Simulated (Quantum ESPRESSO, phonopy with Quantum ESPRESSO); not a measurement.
# Be2C (Fm-3m): phonons against volume, part 7 of 9

Aim: how the vibrations of Be2C shift with volume, and the expansion that follows.

Measurements to reproduce:
- heat capacity C_P per formula unit 43.3 J/mol/K near room temperature (given in “High-Throughput Prediction of Finite-Temperature Properties using the Quasi-Harmonic Approximation”, 2016, arXiv:1603.06924)

Quantum ESPRESSO 7.5; DFT PBE, scalar-relativistic, plane waves, GBRV ultrasoft pseudopotentials.

So far. Step 12 (Phonons, V/V0 1.015): The time given is that of the 2 pw.x runs on displaced cells behind this step. Step 13 (Ground state at this cell, V/V0 0.985): The run ends at a pressure of 3.14 GPa.

The database entry behind the starting cell differs from later determinations by our own check (0.1 to 0.3 % short, probably kX units), so it need not match the best structure at ambient conditions.

### Step 14. Zone-centre response

In a polar crystal the Born charges and ε∞ give the long-range dipole term that a finite supercell misses. They are those of this k-mesh and were not tested on a denser one; where the gap is small they converge slowly, and the LO modes with them.

Input file ph.in:

```
phonons
&INPUTPH
  prefix = 'x'
  outdir = './tmp'
  fildyn = 'x.dyn'
  tr2_ph = 1.0d-18
  epsil  = .true.
/
0.000000000 0.000000000 0.000000000
```

Input file scf.in:

```
&CONTROL
  calculation = 'scf'
  prefix      = 'x'
  outdir      = './tmp'
  pseudo_dir  = './pseudo'
  tprnfor     = .true.
  tstress     = .true.
/
&SYSTEM
  ibrav       = 0
  nat         = 3
  ntyp        = 2
  ecutwfc     = 45.0
  ecutrho     = 270.0
  occupations = 'fixed'
  nbnd        = 8
/
&ELECTRONS
  conv_thr         = 1.0d-12
  mixing_beta      = 0.7
  electron_maxstep = 100
/
ATOMIC_SPECIES
 Be      9.0122  Be.upf
 C      12.0110  C.upf
CELL_PARAMETERS angstrom
     0.000000000    2.154729838    2.154729838
     2.154729838    0.000000000    2.154729838
     2.154729838    2.154729838    0.000000000
ATOMIC_POSITIONS crystal
 Be     0.250000000   0.250000000   0.250000000
 Be     0.750000000   0.750000000   0.750000000
 C      0.000000000   0.000000000   0.000000000
K_POINTS automatic
 12 12 12 0 0 0
```

Command:

```sh
OMP_NUM_THREADS=1 mpirun -n 8 ph.x -nk 8 -in ph.in > ph.out
```

What it wrote:

```text
[banner, memory and clock lines left out]
Program PHONON v.7.5

     ./tmp/x.save/

     IMPORTANT: XC functional enforced from input :
     Exchange-correlation= PBE
                           (   1   4   3   4   0   0   0)
     Any further DFT definition will be discarded
     Please, verify this is what you really want

     G-vector sticks info

     Reading collected, re-writing distributed wavefunctions in ./tmp/

     Number and degeneracy of irreps per q-point
       N         xq(1)         xq(2)         xq(3)   N irreps
[...]
freq (    1) =      -1.187304 [THz] =     -39.604204 [cm-1]
     freq (    2) =      -1.187304 [THz] =     -39.604204 [cm-1]
     freq (    3) =      -1.187304 [THz] =     -39.604204 [cm-1]
[...]
freq (    8) =      21.235662 [THz] =     708.345435 [cm-1]
     freq (    9) =      21.235662 [THz] =     708.345435 [cm-1]
 **************************************************************************

     Mode symmetry, O_h (m-3m)  point group:

     freq (   1-   3) =        -39.6  [cm-1]   --> T_1u G_15  G_4- I
     freq (   4-   6) =        653.9  [cm-1]   --> T_1u G_15  G_4- I
     freq (   7-   9) =        708.3  [cm-1]   --> T_2g G_25' G_5+ R
```

Wall time 31 s (8 MPI ranks of Arm Neoverse V1, shared host); 4.1 min of CPU time.

ε∞:

```
6.93 0.00 0.00
0.00 6.93 0.00
0.00 0.00 6.93
```

The Born charges sum to zero within 0.019 e; the rest is removed before use. Acoustic frequencies in this log differ from zero by the error of the sum rule, which ph.x does not impose.

### Step 15. A displaced supercell

One atom (for the harmonic constants) or a pair of atoms (for the cubic ones) is moved by a few hundredths of an ångström; the forces on all atoms give a column of force constants. The threshold is tight because the forces are small.

System of this step: Be2C. The structure is monoclinic, space group Cm (No. 8). The conventional cell has a = 10.556 Å, b = 6.094 Å, c = 6.094 Å, α = 90.00°, β = 125.26°, γ = 90.00°. Nearest to Be lie 4 C at 1.85 to 1.88 Å. Nearest to Be lie 4 C at 1.87 Å. Be has 4 C at 1.87 Å nearest. Nearest to Be lie 4 C at 1.87 Å. Farther neighbours are not listed.

Input file disp-00001.in:

```
&CONTROL
  calculation = 'scf'
  prefix      = 'x'
  outdir      = './tmp'
  pseudo_dir  = './pseudo'
  tprnfor     = .true.
  disk_io     = 'none'
/
&SYSTEM
  ibrav       = 0
  nat         = 24
  ntyp        = 2
  ecutwfc     = 45.0
  ecutrho     = 270.0
  occupations = 'fixed'
  nbnd        = 50
/
&ELECTRONS
  conv_thr         = 1.0d-11
  mixing_beta      = 0.7
  electron_maxstep = 100
/
ATOMIC_SPECIES
 Be      9.0122  Be.upf
 C      12.0110  C.upf
CELL_PARAMETERS angstrom
     0.000000000    4.309459677    4.309459677
     4.309459677    0.000000000    4.309459677
     4.309459677    4.309459677    0.000000000
ATOMIC_POSITIONS crystal
 Be     0.128281649   0.125000000   0.125000000
 Be     0.625000000   0.125000000   0.125000000
 Be     0.125000000   0.625000000   0.125000000
 Be     0.625000000   0.625000000   0.125000000
 Be     0.125000000   0.125000000   0.625000000
 Be     0.625000000   0.125000000   0.625000000
 Be     0.125000000   0.625000000   0.625000000
 Be     0.625000000   0.625000000   0.625000000
 Be     0.375000000   0.375000000   0.375000000
 Be     0.875000000   0.375000000   0.375000000
 Be     0.375000000   0.875000000   0.375000000
 Be     0.875000000   0.875000000   0.375000000
 Be     0.375000000   0.375000000   0.875000000
 Be     0.875000000   0.375000000   0.875000000
 Be     0.375000000   0.875000000   0.875000000
 Be     0.875000000   0.875000000   0.875000000
 C      0.000000000   0.000000000   0.000000000
 C      0.500000000   0.000000000   0.000000000
 C      0.000000000   0.500000000   0.000000000
 C      0.500000000   0.500000000   0.000000000
 C      0.000000000   0.000000000   0.500000000
 C      0.500000000   0.000000000   0.500000000
 C      0.000000000   0.500000000   0.500000000
 C      0.500000000   0.500000000   0.500000000
K_POINTS automatic
 4 4 4 0 0 0
```

Command:

```sh
OMP_NUM_THREADS=1 mpirun -n 4 pw.x -nk 4 -in disp-00001.in > disp-00001.out
```

What it wrote:

```text
[banner, memory and clock lines left out]
Program PWSCF v.7.5

     Message from routine setup:
     using ibrav=0 with symmetry is DISCOURAGED, use correct ibrav instead

     G-vector sticks info

     bravais-lattice index     =            0
     lattice parameter (alat)  =      11.5169  a.u.
     unit-cell volume          =    1080.1773 (a.u.)^3
     number of atoms/cell      =           24
     number of atomic types    =            2
     number of electrons       =        96.00
[...]
atom    1 type  1   force =     0.00019125   -0.00735096   -0.00735096
     atom    2 type  1   force =    -0.00000143    0.00106651    0.00106651
     atom    3 type  1   force =     0.00056183   -0.00046638    0.00049994
[...]
atom   23 type  2   force =    -0.00001415   -0.00002600   -0.00002600
     atom   24 type  2   force =     0.00001535   -0.00002660   -0.00002660

     Total force =     0.011865     Total SCF correction =     0.000000
     Message from routine punch:
     Nothing written, as per user request (disk_io='none')
[key lines of the parts left out:]
!    total energy              =    -544.27667997 Ry
convergence has been achieved in  17 iterations
```

Run time: 99 s. Hardware: 4 MPI ranks.

### Step 16. Phonons, V/V0 0.985

This step: DFT PBE, scalar-relativistic, plane waves, GBRV ultrasoft pseudopotentials (phonopy with Quantum ESPRESSO 4.10.0 / 7.5).

It took 99 s on 8 threads; 12 min of CPU time.

No mode is imaginary beyond numerical noise along the path. The highest zone-centre mode (no LO–TO term) moved by +1.8 % for a volume change of -1.5 %.

The time given is that of the 2 pw.x runs on displaced cells behind this step.

### Step 17. Self-consistent run, V/V0 1.03

A tight ground state at this cell gives the energy of this member; its pressure is the stress at this cutoff, which can carry an offset from the finite basis.

This step: DFT PBE, scalar-relativistic, plane waves, GBRV ultrasoft pseudopotentials (Quantum ESPRESSO 7.5).

System of this step: Be2C. It takes space group Fm-3m (No. 225, cubic). Conventional cell: a = 4.374 Å, b = 4.374 Å, c = 4.374 Å, α = 90.00°, β = 90.00°, γ = 90.00°. Nearest to Be lie 4 C at 1.89 Å. Nearest to C lie 8 Be at 1.89 Å. Farther neighbours are not listed.

Changes to scf.in since step 14:

```diff
@@ -26,5 +26,5 @@
 CELL_PARAMETERS angstrom
-     0.000000000    2.154729838    2.154729838
-     2.154729838    0.000000000    2.154729838
-     2.154729838    2.154729838    0.000000000
+     0.000000000    2.187055599    2.187055599
+     2.187055599    0.000000000    2.187055599
+     2.187055599    2.187055599    0.000000000
 ATOMIC_POSITIONS crystal
```

Command:

```sh
OMP_NUM_THREADS=1 mpirun -n 8 pw.x -nk 8 -in scf.in > scf.out
```

What it wrote:

```text
[banner, memory and clock lines left out]
Program PWSCF v.7.5

     Message from routine setup:
     using ibrav=0 with symmetry is DISCOURAGED, use correct ibrav instead

     G-vector sticks info

     bravais-lattice index     =            0
     lattice parameter (alat)  =       5.8449  a.u.
     unit-cell volume          =     141.1907 (a.u.)^3
     number of atoms/cell      =            3
     number of atomic types    =            2
     number of electrons       =        12.00
[...]
atom    3 type  2   force =     0.00000000    0.00000000    0.00000000

     Total force =     0.000000     Total SCF correction =     0.000000

     Computing stress (Cartesian axis) and pressure

          total   stress  (Ry/bohr**3)                   (kbar)     P=      -56.69
  -0.00038537   0.00000000   0.00000000          -56.69        0.00        0.00
   0.00000000  -0.00038537  -0.00000000            0.00      -56.69       -0.00
   0.00000000  -0.00000000  -0.00038537            0.00       -0.00      -56.69

     XML data file, charge density, pseudopotentials, collected wavefunctions
[key lines of the parts left out:]
!    total energy              =     -68.03412083 Ry
convergence has been achieved in  14 iterations
```

Elapsed: 2.4 s, on 8 MPI ranks.

The run ends at a pressure of -5.67 GPa.

### Step 18. Born charges and dielectric tensor

In a polar crystal the Born charges and ε∞ give the long-range dipole term that a finite supercell misses. They are those of this k-mesh and were not tested on a denser one; where the gap is small they converge slowly, and the LO modes with them.

ph.in is that of step 14.

scf.in is that of step 17.

Command:

```sh
OMP_NUM_THREADS=1 mpirun -n 8 ph.x -nk 8 -in ph.in > ph.out
```

What it wrote:

```text
[banner, memory and clock lines left out]
Program PHONON v.7.5

     ./tmp/x.save/

     IMPORTANT: XC functional enforced from input :
     Exchange-correlation= PBE
                           (   1   4   3   4   0   0   0)
     Any further DFT definition will be discarded
     Please, verify this is what you really want

     G-vector sticks info

     Reading collected, re-writing distributed wavefunctions in ./tmp/

     Number and degeneracy of irreps per q-point
       N         xq(1)         xq(2)         xq(3)   N irreps
[...]
freq (    1) =      -1.247078 [THz] =     -41.598045 [cm-1]
     freq (    2) =      -1.247078 [THz] =     -41.598045 [cm-1]
     freq (    3) =      -1.247078 [THz] =     -41.598045 [cm-1]
[...]
freq (    8) =      20.114619 [THz] =     670.951464 [cm-1]
     freq (    9) =      20.114619 [THz] =     670.951464 [cm-1]
 **************************************************************************

     Mode symmetry, O_h (m-3m)  point group:

     freq (   1-   3) =        -41.6  [cm-1]   --> T_1u G_15  G_4- I
     freq (   4-   6) =        601.6  [cm-1]   --> T_1u G_15  G_4- I
     freq (   7-   9) =        671.0  [cm-1]   --> T_2g G_25' G_5+ R
```

Run time: 32 s. Hardware: 8 MPI ranks.

The Born charges sum to zero within 0.018 e; the rest is removed before use. Acoustic frequencies in this log differ from zero by the error of the sum rule, which ph.x does not impose.

### Step 19. Forces on a displaced cell

One atom (for the harmonic constants) or a pair of atoms (for the cubic ones) is moved by a few hundredths of an ångström; the forces on all atoms give a column of force constants. The threshold is tight because the forces are small.

System of this step: Be2C. It takes space group Cm (No. 8, monoclinic). The conventional cell has a = 10.714 Å, b = 6.186 Å, c = 6.186 Å, α = 90.00°, β = 125.26°, γ = 90.00°. Be has 4 C at 1.88 to 1.91 Å nearest. Nearest to Be lie 4 C at 1.89 Å. Be has 4 C at 1.89 Å nearest. Nearest to Be lie 4 C at 1.89 Å. Farther neighbours are not listed.

Changes to disp-00001.in since step 15:

```diff
@@ -26,7 +26,7 @@
 CELL_PARAMETERS angstrom
-     0.000000000    4.309459677    4.309459677
-     4.309459677    0.000000000    4.309459677
-     4.309459677    4.309459677    0.000000000
+     0.000000000    4.374111199    4.374111199
+     4.374111199    0.000000000    4.374111199
+     4.374111199    4.374111199    0.000000000
 ATOMIC_POSITIONS crystal
- Be     0.128281649   0.125000000   0.125000000
+ Be     0.128233145   0.125000000   0.125000000
  Be     0.625000000   0.125000000   0.125000000
```

Command:

```sh
OMP_NUM_THREADS=1 mpirun -n 4 pw.x -nk 4 -in disp-00001.in > disp-00001.out
```

What it wrote:

```text
[banner, memory and clock lines left out]
Program PWSCF v.7.5

     Message from routine setup:
     using ibrav=0 with symmetry is DISCOURAGED, use correct ibrav instead

     G-vector sticks info

     bravais-lattice index     =            0
     lattice parameter (alat)  =      11.6897  a.u.
     unit-cell volume          =    1129.5255 (a.u.)^3
     number of atoms/cell      =           24
     number of atomic types    =            2
     number of electrons       =        96.00
[...]
atom    1 type  1   force =     0.00015809   -0.00658050   -0.00658050
     atom    2 type  1   force =    -0.00000119    0.00102927    0.00102927
     atom    3 type  1   force =     0.00054112   -0.00046060    0.00048386
[...]
atom   23 type  2   force =    -0.00001256   -0.00002369   -0.00002369
     atom   24 type  2   force =     0.00001418   -0.00002424   -0.00002424

     Total force =     0.010698     Total SCF correction =     0.000000
     Message from routine punch:
     Nothing written, as per user request (disk_io='none')
[key lines of the parts left out:]
!    total energy              =    -544.27249714 Ry
convergence has been achieved in  16 iterations
```

Run time: 97 s. Hardware: 4 MPI ranks; 6.5 min of CPU time.

### Step 20. Lattice dynamics at this volume, V/V0 1.03

This step: DFT PBE, scalar-relativistic, plane waves, GBRV ultrasoft pseudopotentials (phonopy with Quantum ESPRESSO 4.10.0 / 7.5).

It took 97 s on 8 threads.

Phonopy, LO-TO term from ph.x's tensors. The phonon branches at the labelled points (cm⁻¹):

```
    point  branch 1  branch 2  branch 3  branch 4  branch 5  branch 6  branch 7  branch 8  branch 9
        Γ         0         0         0       602       602       672       672       672       901
  halfway       285       285       537       553       570       570       693       693       910
        X       375       375       393       589       589       691       691       747       932
  halfway       376       384       418       581       608       689       696       735       916
        U       375       413       476       556       649       684       701       709       873
jump to K       375       413       476       556       649       684       701       709       873
  halfway       302       364       516       561       573       639       665       696       859
        Γ         0         0         0       602       602       672       672       672       901
  halfway       287       287       438       597       597       645       645       672       872
        L       411       411       578       578       593       628       628       769       776
  halfway       406       442       491       565       614       638       708       756       804
        W       346       424       554       554       600       670       670       800       834
  halfway       356       413       438       595       603       663       723       728       900
        X       375       375       393       589       589       691       691       747       932
```

The phonon branches as a text plot (rows in cm⁻¹):

```
    913 |****************            ****                    ****
    874 |                **     *****    ******             *
    835 |                  *  **               *       *****
    796 |                   **                  * ***** ****
    758 |            **     **                   *******    *  **
    719 |          **  *****  **                *     **     ***
    680 |*********************  ****************    **  *********
    641 |  **   **       ** *********      **************  **
    602 |*****     ******     ** ********************************
    563 |    ******    **** *******            *************
    524 |     **           *  ***            **     *  **  *
    486 |       **        * **                       **     *
    447 |         *     ** *  **            *       *****    *
    408 |    *     ********      **             *******  ********
    369 |         ************  *              *       ***   ****
    330 |       **            **           * **           ***
    291 |  ** **                *****       *
    253 |                        **      **
    214 |    *                     **      *
    175 |  **                      **
    136 | *                          *  ***
     97 | *                          *  *
     58 |
     20 |*                            **
         Γ           X  U|K            Γ         L        W     X
```

No mode is imaginary beyond numerical noise along the path. The highest zone-centre mode (no LO–TO term) moved by -3.5 % for a volume change of +3.0 %.

The time given is that of the 2 pw.x runs on displaced cells behind this step.

### Step 21. Self-consistent run, V/V0 0.97

A tight ground state at this cell gives the energy of this member; its pressure is the stress at this cutoff, which can carry an offset from the finite basis.

This step: DFT PBE, scalar-relativistic, plane waves, GBRV ultrasoft pseudopotentials (Quantum ESPRESSO 7.5).

System of this step: Be2C. It takes space group Fm-3m (No. 225, cubic). The conventional cell has a = 4.287 Å, b = 4.287 Å, c = 4.287 Å, α = 90.00°, β = 90.00°, γ = 90.00°. Be has 4 C at 1.86 Å nearest. Nearest to C lie 8 Be at 1.86 Å. Farther neighbours are not listed.

Changes to scf.in since step 18:

```diff
@@ -26,5 +26,5 @@
 CELL_PARAMETERS angstrom
-     0.000000000    2.187055599    2.187055599
-     2.187055599    0.000000000    2.187055599
-     2.187055599    2.187055599    0.000000000
+     0.000000000    2.143736128    2.143736128
+     2.143736128    0.000000000    2.143736128
+     2.143736128    2.143736128    0.000000000
 ATOMIC_POSITIONS crystal
```

Command:

```sh
OMP_NUM_THREADS=1 mpirun -n 8 pw.x -nk 8 -in scf.in > scf.out
```

What it wrote:

```text
[banner, memory and clock lines left out]
Program PWSCF v.7.5

     Message from routine setup:
     using ibrav=0 with symmetry is DISCOURAGED, use correct ibrav instead

     G-vector sticks info

     bravais-lattice index     =            0
     lattice parameter (alat)  =       5.7291  a.u.
     unit-cell volume          =     132.9660 (a.u.)^3
     number of atoms/cell      =            3
     number of atomic types    =            2
     number of electrons       =        12.00
[...]
atom    3 type  2   force =     0.00000000   -0.00000000   -0.00000000

     Total force =     0.000000     Total SCF correction =     0.000000

     Computing stress (Cartesian axis) and pressure

          total   stress  (Ry/bohr**3)                   (kbar)     P=       64.93
   0.00044140  -0.00000000  -0.00000000           64.93       -0.00       -0.00
  -0.00000000   0.00044140  -0.00000000           -0.00       64.93       -0.00
  -0.00000000  -0.00000000   0.00044140           -0.00       -0.00       64.93

     XML data file, charge density, pseudopotentials, collected wavefunctions
[key lines of the parts left out:]
!    total energy              =     -68.03395598 Ry
convergence has been achieved in  13 iterations
```

Run time: 2.2 s. Hardware: 8 MPI ranks.

The run ends at a pressure of 6.49 GPa.

### Step 22. Zone-centre response

In a polar crystal the Born charges and ε∞ give the long-range dipole term that a finite supercell misses. They are those of this k-mesh and were not tested on a denser one; where the gap is small they converge slowly, and the LO modes with them.

ph.in is that of step 18.

scf.in is that of step 21.

Command:

```sh
OMP_NUM_THREADS=1 mpirun -n 8 ph.x -nk 8 -in ph.in > ph.out
```

What it wrote:

```text
[banner, memory and clock lines left out]
Program PHONON v.7.5

     ./tmp/x.save/

     IMPORTANT: XC functional enforced from input :
     Exchange-correlation= PBE
                           (   1   4   3   4   0   0   0)
     Any further DFT definition will be discarded
     Please, verify this is what you really want

     G-vector sticks info

     Reading collected, re-writing distributed wavefunctions in ./tmp/

     Number and degeneracy of irreps per q-point
       N         xq(1)         xq(2)         xq(3)   N irreps
[...]
freq (    1) =       0.478298 [THz] =      15.954287 [cm-1]
     freq (    2) =       0.478298 [THz] =      15.954287 [cm-1]
     freq (    3) =       0.478298 [THz] =      15.954287 [cm-1]
[...]
freq (    8) =      21.681043 [THz] =     723.201758 [cm-1]
     freq (    9) =      21.681043 [THz] =     723.201758 [cm-1]
 **************************************************************************

     Mode symmetry, O_h (m-3m)  point group:

     freq (   1-   3) =         16.0  [cm-1]   --> T_1u G_15  G_4- I
     freq (   4-   6) =        672.6  [cm-1]   --> T_1u G_15  G_4- I
     freq (   7-   9) =        723.2  [cm-1]   --> T_2g G_25' G_5+ R
```

Run time: 30 s. Hardware: 8 MPI ranks.

ε∞:

```
6.90 0.00 0.00
0.00 6.90 0.00
0.00 0.00 6.90
```

The Born charges sum to zero within 0.020 e; the rest is removed before use. Acoustic frequencies in this log differ from zero by the error of the sum rule, which ph.x does not impose.

(Continued in part 8 of 9.)

[Logs are printed without paths, hosts, clocks, repeated set-up lines and the standing remarks that a program may print on its own settings, such as how far it seeks lower states.]

[Hosts, paths, dates, database ids (printed as entryN), source tags and the programs' standing remarks are cut or masked in the printed files.]

[A step with changed settings may run another functional than the one named; its input shows which.]

[Of the runs on displaced cells, only some may be shown.]
